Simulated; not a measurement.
## CeAg2Ge2: the Hubbard U worked by hand

Given the printed responses of CeAg2Ge2, obtain U by hand and check it against the program.

Method: PBE, U by linear response; plane waves, U on orthogonalised atomic orbitals unless named otherwise, collinear spin, no spin–orbit coupling.

In doubt: a part-filled 4f shell, where there is one, can sit in one of many states, so energies may not be the lowest and differences between runs may mislead.

## Step 1: Starting point

Symmetry: I4/mmm, No. 139, tetragonal system. The conventional cell has a = 4.300 Å, b = 4.300 Å, c = 10.980 Å, α = 90.00°, β = 90.00°, γ = 90.00°. Ce has 8 Ge at 3.31 Å and 8 Ag at 3.49 Å nearest. Nearest to Ag lie 4 Ge at 2.58 Å and 4 Ag at 3.04 Å and 4 Ce at 3.49 Å. Ge has 4 Ag at 2.58 Å and 1 Ge at 2.64 Å and 4 Ce at 3.31 Å nearest. Farther neighbours are not listed.

Open 4f shells have many stationary orbital fillings and no spin–orbit coupling acts here, so energy differences of a few meV can stem from the filling and not from the order.

## Step 2: The response run

input.yaml

```yaml
crystal:
  lattice:
    - [-2.15, 2.15, 5.49]
    - [2.15, -2.15, 5.49]
    - [2.15, 2.15, -5.49]
  atoms:
    - { symbol: Ce, position: [0.0, 0.0, 0.0], spin: 1.1 }
    - { symbol: Ag, position: [0.75, 0.25, 0.5] }
    - { symbol: Ag, position: [0.25, 0.75, 0.5] }
    - { symbol: Ge, position: [0.38, 0.38, 0.0] }
    - { symbol: Ge, position: [0.62, 0.62, 0.0] }
magnetization:
  spin_polarized: true
kpoints:
  mp_grid: { grid: [10, 10, 10] }
hamiltonian:
  xc: pbe
  hubbard:
    sites: [{ species: Ce, l: f, u_eff: linear-response }]
    projectors: ortho-atomic
    lr: { qmesh: [2, 2, 2] }
scf:
  occupations: { method: fermi_dirac, width: 0.1 }
output:
  eigenvalues: true
```

Command:

```
$ dft run input.yaml --threads 4 --pin off --max-ram 8192MiB --backend cpu --events-out ev --progress --plain --runs-dir out
```

Numbers of over 12 decimals in the logs are rounded to 6 here.

Log:

```text
[...]
k-point 1 ↑: bands = [... 35 lower, 11.1324, 12.5558, 12.9350, 13.5514, 14.2710, 15.7070, 16.9964, 17.1461, ... 5 higher]
  k-point 2 ↑: bands = [... 35 lower, 11.1225, 12.2290, 13.0944, 13.2088, 13.3786, 16.5127, 16.7725, 17.0663, ... 5 higher]
  k-point 101 ↓: bands = [... 35 lower, 13.0423, 13.6374, 14.0767, 15.2894, 16.1203, 16.1203, 16.6033, 16.9675, ... 5 higher]
Occupation matrices written to <dir>
[key lines of the parts left out:]
SCF converged after 18 iterations
Magnetization: 1.0061 μB (39.5031 up, 38.4969 down)
Free energy (F): -30347.966448 eV
Fermi energy:    14.477164 eV
```

Wall time 13 min (4 threads of Arm Neoverse V2, shared host); peak memory 4.8 GiB; 50 min of CPU time.

The cell holds one Ce shell, so at each wavevector the bare response χ₀ and the screened one χ are single numbers (electrons per eV of shift):

| q (fractions) | weight | χ₀ | χ |
| --- | --- | --- | --- |
| 0 0 0 | 0.125 | -1.042 | -0.1624 |
| 0 0 -0.5 | 0.25 | -5.261 | -0.1657 |
| 0 -0.5 0 | 0.5 | -5.259 | -0.1698 |
| -0.5 -0.5 -0.5 | 0.125 | -5.386 | -0.1659 |

## Step 3: U from the wavevectors

In the supercell that the mesh stands for, the matrices χ₀ and χ are diagonal in q. The on-site element of χ₀⁻¹ − χ⁻¹ is then the weighted mean of 1/χ₀(q) − 1/χ(q):

| q | 1/χ₀ | 1/χ | difference (eV) | × weight |
| --- | --- | --- | --- | --- |
| 0 0 0 | -0.960 | -6.158 | 5.198 | 0.650 |
| 0 0 -0.5 | -0.190 | -6.035 | 5.845 | 1.461 |
| 0 -0.5 0 | -0.190 | -5.889 | 5.699 | 2.850 |
| -0.5 -0.5 -0.5 | -0.186 | -6.028 | 5.842 | 0.730 |

The sum is U = 5.69 eV.

## Step 4: A self-consistent U

input.yaml, the sections that differ from step 2:

```yaml
kpoints:
  mp_grid: { grid: [9, 9, 9] }
hamiltonian:
  xc: pbe
  hubbard:
    sites: [{ species: Ce, l: f, u_eff: self-consistent }]
    projectors: ortho-atomic
    lr: { max_cycles: 12 }
# crystal, magnetization, scf, output: as in step 2
```

Log:

```text
[...]
LR-U cycle 1: input U_eff = [0.000] eV
Crystal: 5 atoms, lattice volume = 101.510 Å³
Basis set: ecut = 420 eV, 1995 PW (Γ), FFT grids on a1+a3, a2+a3, a3
Bands: 48, of which v1, the nominal top of the filled ones, is band 39 counted from 1 (38 counted from 0)
Symmetry: 16 space group operations
[...]
k-points: 75 of 729
[...]
k-point 1 ↑: bands = [... 35 lower, 12.2391, 12.5120, 12.9941, 13.5173, 14.0968, 15.5310, 16.1513, 16.2548, ... 5 higher]
  k-point 2 ↑: bands = [... 35 lower, 12.1653, 12.1948, 13.1236, 13.1421, 13.2811, 16.0015, 16.1538, 16.1939, ... 5 higher]
  k-point 74 ↓: bands = [... 35 lower, 13.0798, 13.7463, 14.4592, 14.9758, 15.8966, 16.1755, 16.3911, 16.6103, ... 5 higher]
Occupation matrices written to <dir>
[key lines of the parts left out:]
SCF converged after 25 iterations
Magnetization: 0.9971 μB (39.4985 up, 38.5015 down)
Free energy (F): -30348.050889 eV
Fermi energy:    14.453979 eV
```

The job ended after 5.9 min (4 threads; peak memory 1.1 GiB; 23 min of CPU time).

This run (PBE, one cell, self-consistent) fed each U back as the input of the next response:

| cycle | U in (eV) | U out (eV) |
| --- | --- | --- |
| 1 | 0 | 5.194 |
| 2 | 5.194 | 3.049 |
| 3 | 3.049 | 3.839 |
| last | ? | ? |

Take U out as linear in U in through cycles 2 and 3: the slope is (3.839 − 3.049) / (3.049 − 5.194) = -0.368, and the fixed point U = (3.049 − (-0.368) × 5.194) / (1 − (-0.368)) = 3.63 eV.

## Step 5: What came out

| Property | Result |
| --- | --- |
| U by hand | 5.69 eV |
| the program's plain matrix element | 5.69 eV |
| the U that it reports | 5.75 eV |
| fixed point from cycles 2 and 3 | 3.63 eV |
| U after 8 cycles | 3.61 eV |

In words: The hand sum gives 5.69 eV against the program's plain element of 5.69 eV; it reports 5.75 eV, after a correction for the finite mesh. The point q = 0 alone, where all images are shifted together, would give 5.20 eV. Inverting the averaged responses instead, 1/⟨χ₀⟩ − 1/⟨χ⟩ = 5.76 eV, leaves out how a shift on one site moves its neighbours. The line through two cycles predicts 3.63 eV; the run ended at 3.61 eV after 8 cycles. A slope between −1 and 0 makes the cycles close in from both sides. That run uses one cell, so its U is not converged with the distance between images. U belongs to the state on which the response was measured and to the projectors (ortho-atomic); the state printed in the log is the closing SCF at the computed U. Open 4f shells have many stationary orbital fillings and no spin–orbit coupling acts here, so energy differences of a few meV can stem from the filling and not from the order.

[Logs and program files are shortened in this print: banners, set-up blocks, solver, clock and traceback lines can be left out without a mark of their own.]

[Logs are printed without paths, hosts, clocks, repeated set-up lines and the standing remarks that a program may print on its own settings, such as how far it seeks lower states.]

[Hosts, paths, dates, database ids (printed as entryN), source tags and the programs' standing remarks are cut or masked in the printed files.]

[Where a cell is said to come from a database of computed structures, the database is the Materials Project.]
